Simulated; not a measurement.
# The substitutional impurity Ga_Sn in SnO2 (P4_2/mnm) at charge +1, part 2 of 2

Aim: the structure, spin and electronic states of Ga_Sn in SnO2 (P4_2/mnm) with charge +1. The model is a cell of 72 host atoms with 1 Sn taken out and 1 Ga put in.

Plane-wave PAW DFT, r2SCAN; relaxation and single points of a defect supercell at fixed charge in a uniform background.

So far: Starting point; Relaxation, r2SCAN.

**3. Single point on the relaxed structure**

Level of this step: plane-wave PAW DFT, r2SCAN; single point of a charged defect supercell on the structure relaxed with r2SCAN; PAW set soft_1.

Defect states can disperse in a cell of this size, so the energy is taken again at a 2×2×2 shifted mesh, on the relaxed structure. This run also reports how far each state near the gap is spread.

The sampling is now a 2×2×2 shifted mesh.

qp1.point/input.yaml

```yaml
crystal:
  checkpoint: "../qp1.relax.run"
  host: checkpoint
total_charge: 1
basis:
  ecutwfc: 500
  xc_grid: 2
hamiltonian:
  xc: r2scan
  pseudopotentials: { kind: paw, paw: { folder: soft_1 } }
kpoints:
  mp_grid: { grid: [2, 2, 2], shift: [0.5, 0.5, 0.5] }
scf:
  occupations: { method: fermi_dirac, width: 0.01 }
  max_iter: 80
output:
  forces: true
  eigenvalues: true
  charged_corrections:
    epsilon: [4.6, 4.6, 4.91]
    static_epsilon: [13.48, 13.48, 10.42]
    defect_position: [0.5, 0.5, 0.666667]
  eigenstates: { localisation: true }
  populations: true
  band_densities: [{ bands: [v1, v1] }, { bands: [c1, c1] }]
  write_density: true
  write_potential: true
  volumetric_format: npy
checkpoint:
  read: "../qp1.relax.run"
  write: "../qp1.point.run"
  compress: false
  write_wavefunctions: false
  write_every: 100000
```

Started as:

```
$ dft run input.yaml --threads 8 --pin off --max-ram 15073MiB --backend cpu --events-out ev --progress --plain --runs-dir out
```

Numbers of over 12 decimals in the logs are rounded to 6 here.

Log:

```text
[...]
crystal.checkpoint: the structure is that of <dir>, a `relax` run, at its step 4: its result, under r2scan at a charge of 1 e; 72 atoms read, 0 with a starting moment; crystal.structure_sha256 for this input is
[...]
Crystal: 72 atoms, lattice volume = 869.415 Å³
Basis set: ecut = 500 eV, 22119 PW (Γ), exchange–correlation on 144×144×144 points (8 copies of the dense FFT grid, shifted against one another)
Bands: 383, of which v1, the nominal top of the filled ones, is band 311 counted from 1 (310 counted from 0)
Symmetry: 1 space group operations
[...]
k-points: 4 of 8 (time reversal used)
[...]
Stability of the state it starts from, as read at its close in the unpolarized treatment: not read negative (Ritz values of 1 − χ₀K, real part plus size of imaginary part, from 1.0 to 1.1, by its mixing steps under no symmetry)
[...]
SCF iter   9: F=-169988.989827 eV  HF=-169988.989827 eV  |F-HF|=5.58e-8  |Δ(HF+E_count)|=   1.45e-8  Δρ=2.76e-6  dr2=7.79e-8  dr2_τ=6.14e-9  ethr=1.61e-11  ⟨swp⟩=12.5  Hψ=10026  notcnv=0
SCF 1 converged in 9 iterations: F = -169988.989827 eV  dr2 = 7.79e-8
[...]
SCF converged after 9 iterations
Free energy (F): -169988.989827 eV
[...]
Internal energy: -169988.989826 eV  (E = F + TS)
E sigma→0 (E₀):  -169988.989827 eV
Entropy (-TS):   -0.000001 eV (-0.000 meV/atom)
Fermi energy:    8.446571 eV
[...]
--- Forces (eV/Å), atoms counted from 1 ---
  atom   1  Sn     0.00024033     0.00348483    -0.01632003
  atom   2  Sn     0.00625024     0.00497459    -0.00538166
  [... 15 atoms left out ...]
  atom  18  O      0.00114887    -0.00069940    -0.00296324
  [... 9 atoms left out ...]
  atom  28  O     -0.00253661     0.00699563     0.00131257
  [... 5 atoms left out ...]
  atom  34  O     -0.00560755     0.00265659    -0.00024831
  [... 10 atoms left out ...]
  atom  45  O      0.00485103     0.00097998     0.00072147
  [... 5 atoms left out ...]
  atom  51  O      0.00343290    -0.00682441    -0.00296087
  [... 1 atom left out ...]
  atom  53  O     -0.00023800     0.00565705     0.00026995
  [... 2 atoms left out ...]
  atom  56  Sn    -0.01288831    -0.00928112     0.00325968
  [... 5 atoms left out ...]
  atom  62  Sn     0.00927757     0.00557131    -0.00312341
  [... 5 atoms left out ...]
  atom  68  Ga     0.00218861    -0.00273535    -0.00025586
  [... 2 atoms left out ...]
  atom  71  O     -0.00048782     0.00091095     0.00393414
  [... 1 atom left out ...]
  max |Σ_I F_I| component: 1.01e-3 eV/Å
[...]
F Makov-Payne    = n/a  (the rows are of the electrons' constant alone; dft place-levels tells what screens the charge)
[...]
--- Band table (eV) ---
[...]
[... further k-points left out ...]
--- Löwdin populations: 72 sites ---
  site symbol       q [e]
     0     Sn     12.1326
     1     Sn     12.1376
  [... 15 atoms left out ...]
    17      O      6.7628
  [... 9 atoms left out ...]
    27      O      6.7784
  [... 5 atoms left out ...]
    33      O      6.7782
  [... 10 atoms left out ...]
    44      O      6.7782
  [... 5 atoms left out ...]
    50      O      6.7783
  [... 1 atom left out ...]
    52      O      6.8385
  [... 2 atoms left out ...]
    55     Sn     12.1321
  [... 5 atoms left out ...]
    61     Sn     12.1321
  [... 5 atoms left out ...]
    67     Ga     11.9037
  [... 2 atoms left out ...]
    70      O      6.7629
  [... 1 atom left out ...]
  spilling = 0.004843 (of n_electrons = 622.000000)
--- Band densities, each state counted as filled ---
  window                                       electrons  max residual (eV)  cut levels
  bands: [v1, v1]                               2.000000             1.2e-9           0
  bands: [c1, c1]                               2.000000             9.3e-5           0
```

Run time: 97 s. Hardware: 8 threads of Arm Neoverse V2, shared host; peak memory 7.4 GiB; 13 min of CPU time.

Under r2SCAN at a 2×2×2 shifted mesh the largest force component on this structure is 0.02 eV/Å.

From eigenstates.tsv, first k-point; energies on the run's zero. The participation number counts the atoms that a state is spread over, of 72; bands count from 0.

| spin | band | energy (eV) | occupation | participation | largest share on | share |
| --- | --- | --- | --- | --- | --- | --- |
| both | 305 | 8.106 | 2.00 | 32.5 | O60 | 0.05 |
| both | 306 | 8.141 | 2.00 | 33.6 | O34 | 0.05 |
| both | 307 | 8.152 | 2.00 | 39.7 | O11 | 0.04 |
| both | 308 | 8.225 | 2.00 | 30.5 | O53 | 0.06 |
| both | 309 | 8.237 | 2.00 | 35.8 | O6 | 0.05 |
| both | 310 | 8.310 | 2.00 | 19.6 | O18 | 0.12 |
| both | 311 | 8.583 | 0.00 | 37.0 | O18 | 0.05 |
| both | 312 | 11.622 | 0.00 | 69.1 | Sn19 | 0.02 |
| both | 313 | 13.117 | 0.00 | 47.2 | Sn20 | 0.04 |
| both | 314 | 13.173 | 0.00 | 46.5 | Sn14 | 0.05 |
| both | 315 | 13.369 | 0.00 | 65.7 | Sn67 | 0.03 |

Under r2SCAN at the first k-point of a 2×2×2 shifted mesh, the highest filled state is spread over 20 of 72 atoms, and the lowest empty one, 0.27 eV above it, is spread over 37 of 72 atoms.

Löwdin populations of the atoms near the centre, and their excess over far atoms of the same element, which can also hold differences between inequivalent host sites (the log counts sites from 0):

| atom | distance from the centre (Å) | electrons | excess |
| --- | --- | --- | --- |
| Ga68 | 0.01 | 11.904 | - |
| O45 | 2.00 | 6.778 | -0.066 |
| O18 | 2.00 | 6.763 | -0.081 |
| O71 | 2.01 | 6.763 | -0.081 |
| O51 | 2.01 | 6.778 | -0.066 |
| O28 | 2.01 | 6.778 | -0.065 |
| O34 | 2.02 | 6.778 | -0.066 |
| Sn62 | 3.16 | 12.132 | -0.001 |

Smooth density of the highest filled band in the ab plane at fractional z = 0.667, through the centre, with atoms of Sn and O and Ga within 0.45 Å of it.

Ten steps, logarithmic in the rise over the least value, from '0' (0.00 Å⁻³) to '9' (0.30 Å⁻³), each cell a mean:
```
000000000000000000000000000
000000001100000000000110000
000000013310000000001242000
000000013442000000000244310
000000000331000011100014310
000000000010001233200001100
001220000000002467400000000
002431000000002589543100000
001243100000001468974200000
000022100000000016864100000
000000000000000013432100000
000000000000000000110000000
000000112210000000000000000
000000245630000000000111000
000001358953100000000242000
000001257997310000000234310
000000111786310000000013310
000000001454200000000001100
001220001221100012100000000
002441000000000134210000000
001244200000000023431000000
000022100000000001310000000
000000000000000000000000000
000000000000000000000000000
```
Columns run along a (9.5 Å), rows up along b (9.5 Å). Atoms in or near the plane, at fractional coordinates: Sn at (0.00, 0.00), O at (0.15, 0.15), O at (0.35, 0.35), Sn at (0.00, 0.50), O at (0.15, 0.65), O at (0.35, 0.85), Sn at (0.50, 0.00), O at (0.65, 0.15), O at (0.85, 0.35), Ga at (0.50, 0.50), O at (0.65, 0.65), O at (0.85, 0.85).

Smooth density of the lowest empty band in the ab plane at fractional z = 0.667, through the centre, with atoms of Sn and O and Ga within 0.45 Å of it.

Ten steps, logarithmic in the rise over the least value, from '0' (0.00 Å⁻³) to '9' (0.18 Å⁻³), each cell a mean:
```
000000001100000000000110000
000000123310000000001232000
000000146721000000002574110
000000135774200000002467531
000000000664200011000036531
001210000232101233200013210
013540000000002467400000000
025763200000002589542100000
013477410000001468974200000
000255310000000016864100000
000122100000000013432100000
000000000000000000110000000
000000112210000000000110000
000000245630000000001232000
000001358953100000002575110
000000257997310000002467631
000000011786310000000026631
001110001454200011100013310
013441000121101245300000000
014763200000001367421000000
012477410000000246752000000
000155310000000004642000000
000022100000000001221000000
000000000000000000000000000
```
Columns run along a (9.5 Å), rows up along b (9.5 Å). Atoms in or near the plane, at fractional coordinates: Sn at (0.00, 0.00), O at (0.15, 0.15), O at (0.35, 0.35), Sn at (0.00, 0.50), O at (0.15, 0.65), O at (0.35, 0.85), Sn at (0.50, 0.00), O at (0.65, 0.15), O at (0.85, 0.35), Ga at (0.50, 0.50), O at (0.65, 0.65), O at (0.85, 0.85).

Valence density in the ab plane at fractional z = 0.667, through the centre, with atoms of Sn and O and Ga within 0.45 Å of it. It is the smooth field of the valence electrons, not physical close to the nuclei.

Ten steps, logarithmic in the rise over the least value, from '_' (0 e/Å³) to '@' (33 e/Å³), each cell a mean:
```
##++--______________..--++##**==..____________....==**
==--..________..::--::::--==--::__________..::::::::--
..____________::==++++--......__________..--++++==::..
____________..--++****--..______________..==****++::__
______________::==++==::________________..--++++--..__
______......__....::....__________....__....::::..____
____..--==--..________________..::----::..____________
__..--++**++::..______________::==**++--..____________
__..--++**++::________________::++****==..____________
::::::--==--..__________......::--====::__________..::
**==::......__________..--**++::......__________..--++
##**--..______________::**@@%%==..______________..++##
##++--______________..::++%%##--..____________....==**
==--..__________::--::::::--::..__________..::::::::--
..____________::==**++--..______________..--++++==::..
______________::++****==..______________..==****++::__
______________::--++==::________________..--==++==..__
______......__....::....__________..........::::..____
____..--==--..________________..::----::..____________
__..--++**++--..______________::==****==..____________
__..--++**++--..____________..::==****==..____________
::::::--==--..__________..::::::--====::..________..::
**==::......__________::==**++--::....__________..--++
##**--..____________..--**####++::______________..++##
```
Columns run along a (9.5 Å), rows up along b (9.5 Å). Atoms in or near the plane, at fractional coordinates: Sn at (0.00, 0.00), O at (0.15, 0.15), O at (0.35, 0.35), Sn at (0.00, 0.50), O at (0.15, 0.65), O at (0.35, 0.85), Sn at (0.50, 0.00), O at (0.65, 0.15), O at (0.85, 0.35), Ga at (0.50, 0.50), O at (0.65, 0.65), O at (0.85, 0.85).

From the caveats of place-levels on the r2SCAN run of this state at a 2×2×2 shifted mesh, each cut to its opening words:

- charge +1: it parts from the run at its places by a charge that spreads by about 4.6 Å along one vector (1.6 Å or more is wide), by its potential at epsilon [4.6, 4.6, [...]
- charge +1: a band-filling correction moves a carrier to the host's band edge, which changes its energy by -0.236 eV

**4. Summary of results**

```json
{
  "charge": "+1",
  "total moment": "none, the run has no spin polarisation",
  "energy gained in the first finished relaxation of this state as set up": "1.79 eV, from the randomly displaced start",
  "largest displacement from the ideal sites": "0.06 Å",
  "neighbours of Ga68": "O 2.01, O 2.01, O 2.01, O 2.01, O 2.01, O 2.01 Å",
  "move of Ga68 off its site": "0.00 Å",
  "highest filled state at the first k-point": "spread over 20 of 72 atoms",
  "lowest empty state at the first k-point": "0.27 eV above it, spread over 37 of 72 atoms"
}
```

**Reading.** At charge +1 the cell relaxes by 1.79 eV from its start (a figure that depends in part on that start) in its first finished relaxation; after the last one (r2SCAN) atoms stand up to 0.06 Å from the ideal sites; at the first k-point the highest filled state is spread over 20 of 72 atoms and the lowest empty one lies 0.27 eV above it. place-levels (r2SCAN) holds charge +1 at 0 μB (lowest) and 2 μB (0.13 eV over the lowest), and puts (+1/0) at 0.00 eV (with band filling) above the valence top, with a gap of 1.80 eV. The energy fell by 1.795 eV from the randomly displaced start; against the sites as typed, O45 ends farthest off, by 0.06 Å, once the mean shift is taken out. Against a neutral run at the same places, place-levels reads the difference in charge as wide (4.60 Å where it is widest against the cell, wide from 1.65 Å); the carrier so read can be that of either run. Under r2SCAN at a 2×2×2 shifted mesh, the place-levels run that reads this state adds a band-filling term of -0.24 eV, which it does where it finds carriers beyond a band edge of the host. Keep in mind: r2SCAN makes the gap too small and tends to spread out bound carriers; spin–orbit coupling, which can matter with heavy atoms, is left out.

[Logs are printed without paths, hosts, clocks, repeated set-up lines and the standing remarks that a program may print on its own settings, such as how far it seeks lower states.]

[Hosts, paths, dates, database ids (printed as entryN), source tags and the programs' standing remarks are cut or masked in the printed files.]

[A defect's name tells the site on which it was built; relaxed atoms can leave that site.]

[For some hosts the program warned that the k-mesh of the response run may be too coarse for force constants and the static dielectric constant; such warnings are not shown here.]
